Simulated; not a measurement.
**Optical response of a layer of SrSn2N2 (model structure)**

A sheet has no bulk dielectric constant, so the results for SrSn2N2 (model structure) are given per area. The structure is a model built here, which may or may not match a known phase. The cell given below was relaxed beforehand with the program.

Program: an electronic-structure code. Level of theory: DFT, PBE, plane-wave PAW, default files, scalar-relativistic, independent-particle optical response without local fields. Results are calculated unless marked as measured.

Report form: the programs' logs are mostly left out.

**1. Set-up**

The cell holds 5 atoms: 2 Sn, 1 Sr and 2 N. Cell: a = 3.472 Å, b = 3.472 Å, c = 35.182 Å, α = 90.0°, β = 90.0°, γ = 120.0°. All Pb replaced by Sn in a single layer of SrPb2N2. Vacuum lies along c.

**2. Ground state and bands**

First the ground state: is it a metal or has it a gap?

This step: DFT, PBE, plane-wave PAW, default files, scalar-relativistic, ground state.

File input.yaml:

```yaml
crystal:
  lattice:
    - [3.4720378705, 5.7e-09, 0.0]
    - [-1.7360189402, 3.0068729959, 0.0]
    - [0.0, 0.0, 35.1820569566]
  atoms:
    - { symbol: Sn, position: [0.0, 0.0, 0.2269654796] }
    - { symbol: Sn, position: [0.3333333333, 0.6666666667, 0.3928777685] }
    - { symbol: Sr, position: [0.6666666667, 0.3333333333, 0.3099216241] }
    - { symbol: "N", position: [0.0, 0.0, 0.357791] }
    - { symbol: "N", position: [0.3333333333, 0.6666666667, 0.2620522481] }
  periodic: [true, true, false]
kpoints:
  mp_grid: { grid: [9, 9, 1] }
  band_path:
    path:
      - [0.0, 0.0, 0.0]
      - [0.5, 0.0, 0.0]
      - [0.33333333, 0.33333333, 0.0]
      - [0.0, 0.0, 0.0]
    npoints: 20
scf:
  occupations: { method: fermi_dirac, width: 0.05 }
  n_extra_bands: 9
hamiltonian:
  xc: pbe
  pseudopotentials: { kind: paw }
output:
  forces: true
  stress: true
  populations: true
  write_bands: true
```

On the command line:

```bash
> dft run input.yaml --threads 4 --pin off --max-ram 8192MiB --backend cpu --events-out ev --progress --plain --runs-dir out
```

It took 6 s on 4 threads of Intel Xeon 6975P-C (Granite Rapids), shared host; peak memory 0.89 GiB.

This step gave:

* free energy: -16361.5167 eV
* Fermi energy: -4.520 eV
* gap by band count: 1.897 eV
* electrons: 48
* symmetry operations: 12
* gap on the k-mesh: 1.897 eV
* gap on the path: 1.773 eV
* least direct gap on the path: 1.782 eV

There is a gap, 1.77 eV on the path, so no carriers' term is needed.

The electronic bands at the labelled points (eV, zero at the Fermi level; v1 is the highest filled band, c1 the lowest empty one):

```csv
point,v4,v3,v2,v1,c1,c2,c3,c4
Γ,-2.04,-1.58,-1.58,-0.97,0.93,1.50,3.17,4.22
halfway,-2.41,-2.07,-1.52,-1.11,2.12,2.56,3.26,3.34
M,-2.86,-2.41,-1.70,-0.98,0.80,1.16,2.04,4.37
halfway,-3.30,-2.79,-1.38,-1.07,1.39,1.45,2.68,4.04
K,-3.11,-3.11,-1.11,-1.11,1.63,1.87,2.94,2.94
halfway,-2.75,-2.52,-1.28,-1.23,2.73,2.88,3.29,3.41
Γ,-2.04,-1.58,-1.58,-0.97,0.93,1.50,3.17,4.22
```

**3. Spectrum**

With the density converged, the vertical transitions are summed over the zone.

This step: DFT, PBE, plane-wave PAW, default files, scalar-relativistic, independent-particle optical response without local fields.

input.yaml, the sections that differ from step 2:

```yaml
kpoints:
  mp_grid: { grid: [9, 9, 1] }
scf:
  occupations: { method: fixed }
output:
  optics:
    e_range: [0, 15]
    de: 0.05
    sigma: 0.15
    nscf_kmesh: { grid: [12, 12, 1] }
    bands: { spectra_wanted_up_to: 15 }
# crystal, hamiltonian: as in step 2
```

Wall time 29 s (4 threads); peak memory 1.5 GiB; 90 s of CPU time.

Read-outs, printed or worked out from the files:

* static polarisability along x: 7.362 Å
* onset (0.5 % absorbance, or the direct gap if higher): 1.783 eV
* strongest absorbance peak: 4.164 eV
* peak absorbance: 26.73 %
* least direct gap on the mesh: 1.783 eV
* bands summed: 96
* spectra valid up to: 22.56 eV
* program's estimate of the k-sum error in Im epsilon: 0.14 %
* electrons in the f-sum: 28.36

The absorbance of the free sheet, E ∥ x or y has structure finer than the step of the table below, so its rows give means over 0.5 eV, whole bins alone (the curve runs from 0 to 15 eV). Peaks (eV: height): 2.80: 24.5, 4.15: 26.7, 4.95: 23.2, 7.05: 17.5.

Absorbance of the free sheet, E ∥ x or y against photon energy; means over each step:

photon energy (eV), absorbance of the free sheet, E ∥ x or y (%) and a bar:
```
      1.0        0.0 
      1.5        0.1 
      2.0        2.3 ###
      2.5       10.6 ##############
      3.0       18.3 #########################
      3.5       15.3 #####################
      4.0       22.3 ##############################
      4.5       21.4 #############################
      5.0       21.8 #############################
      5.5       14.8 ####################
      6.0       12.8 #################
      6.5       16.2 ######################
      7.0       16.3 ######################
      7.5       11.5 ################
      8.0        8.8 ############
      8.5        9.9 #############
      9.0        9.0 ############
      9.5        8.1 ###########
     10.0        5.2 #######
     10.5        4.8 ######
     11.0        5.1 #######
     11.5        5.0 #######
     12.0        5.3 #######
     12.5        4.5 ######
     13.0        3.8 #####
     13.5        4.0 #####
     14.0        4.4 ######
     14.5        5.0 #######
```

The Im polarisability per area, E ∥ x or y has structure finer than the step of the table below, so its rows give means over 0.5 eV, whole bins alone (the curve runs from 0 to 15 eV). Peaks (eV: height): 2.80: 18.9, 4.15: 14.3.

Im polarisability per area, E ∥ x or y against photon energy; means over each step:

```csv
photon energy (eV),"Im polarisability per area, E ∥ x or y (Å)"
1.0,0
1.5,0.126
2.0,1.87
2.5,7.78
3.0,12.3
3.5,8.17
4.0,11.6
4.5,9.76
5.0,9.01
5.5,5.04
6.0,3.88
6.5,4.74
7.0,4.43
7.5,2.76
8.0,1.90
8.5,2.03
9.0,1.73
9.5,1.48
10.0,0.871
10.5,0.759
11.0,0.769
11.5,0.718
12.0,0.733
12.5,0.593
13.0,0.484
13.5,0.480
14.0,0.517
14.5,0.571
```

The Re polarisability per area, E ∥ x or y by photon energy:

photon energy (eV), Re polarisability per area, E ∥ x or y (Å) and a bar from the least value:
```
      0.0        7.4 #################
      0.5        7.5 #################
      1.0        8.0 ##################
      1.5        9.4 ####################
      2.0       11.2 ######################
      2.5       16.2 ##############################
      3.0        1.4 #######
      3.5        5.0 #############
      4.0        6.3 ###############
      4.5       -1.3 ###
      5.0       -2.5 #
      5.5       -3.4 
      6.0       -1.7 ###
      6.5       -1.9 ##
      7.0       -2.2 ##
      7.5       -2.9 #
      8.0       -2.3 ##
      8.5       -1.9 ##
      9.0       -1.8 ##
      9.5       -2.0 ##
     10.0       -1.6 ###
     10.5       -1.3 ###
     11.0       -1.1 ####
     11.5       -0.9 ####
     12.0       -0.9 ####
     12.5       -0.8 ####
     13.0       -0.7 ####
     13.5       -0.5 ####
     14.0       -0.5 #####
     14.5       -0.4 #####
     15.0       -0.5 ####
```

**4. Static response with local fields**

A static field by perturbation theory: the induced potential is included, and the Born charges come with it.

This step: DFT, PBE, plane-wave PAW, default files, scalar-relativistic, static field response by perturbation theory with local fields.

input.yaml: that of step 3 with these lines changed.

```diff
@@ -19,8 +19,2 @@
   pseudopotentials: { kind: paw }
-output:
-  optics:
-    e_range: [0, 15]
-    de: 0.05
-    sigma: 0.15
-    nscf_kmesh: { grid: [12, 12, 1] }
-    bands: { spectra_wanted_up_to: 15 }
+dielectric: {}
```

The job ended after 53 s (4 threads; peak memory 1.8 GiB; 2.8 min of CPU time).

Read-outs, printed or worked out from the files:

| Property | Result |
| --- | --- |
| static polarisability along x | 6.882 Å |

Polarisability per area with local fields (Å):

```
6.88 0.00 0.00
0.00 6.88 0.00
0.00 0.00 0.66
```

Diagonal elements. Born, by row:

```
atom  Z*xx (e)  Z*yy (e)  Z*zz (e)
 Sn1     2.584     2.584     0.176
 Sn2     2.584     2.584     0.176
 Sr3     2.105     2.105     0.414
  N4    -3.637    -3.637    -0.383
  N5    -3.637    -3.637    -0.383
```

The principal values of the polarisability per area with local fields are 0.66, 6.88 and 6.88 Å.

**5. What came out**

- gap on the path: 1.77 eV
- least direct gap on the path: 1.78 eV
- static polarisability along x: 7.36 Å
- onset (0.5 % absorbance, or the direct gap if higher): 1.78 eV
- strongest absorbance peak: 4.16 eV
- peak absorbance: 26.7 %
- static polarisability along x (static response with local fields): 6.88 Å

At this level (PBE, independent particles) the SrSn2N2 sheet has a static in-plane polarisability of 7.36 Å (6.88 Å with local fields) and absorbs 3.8 % of green light at normal incidence. The gap on the path, 1.77 eV, is indirect by a hair: the least direct gap lies 10 meV higher. Lines 0.15 eV wide carry a tail of absorption under the direct gap, past the threshold already at 1.70 eV. In the base run the highest peak of the absorbance is 26.7 % of normally incident light, at 4.16 eV (E ∥ x, up to 15 eV). With local fields and the functional's kernel the static response is 6.88 against 7.36 for independent particles (-7 %). In the base spectrum excitons and phonon-assisted transitions are missing, and so are local fields; PBE gaps are as a rule too small, which pulls the onset down and the polarisability up. In the base run ε includes the program's bounded estimate of what the bands above those summed add. Spin-orbit coupling is left out although heavy atoms are present. In the base run the cell is 35.2 Å high, and the in-plane polarisability is (ε − 1) times that height over 4π; a run in another cell uses its own height.

[Logs are printed without paths, hosts, clocks, repeated set-up lines and the standing remarks that a program may print on its own settings, such as how far it seeks lower states.]

[Hosts, paths, dates, database ids (printed as entryN), source tags and the programs' standing remarks are cut or masked in the printed files.]
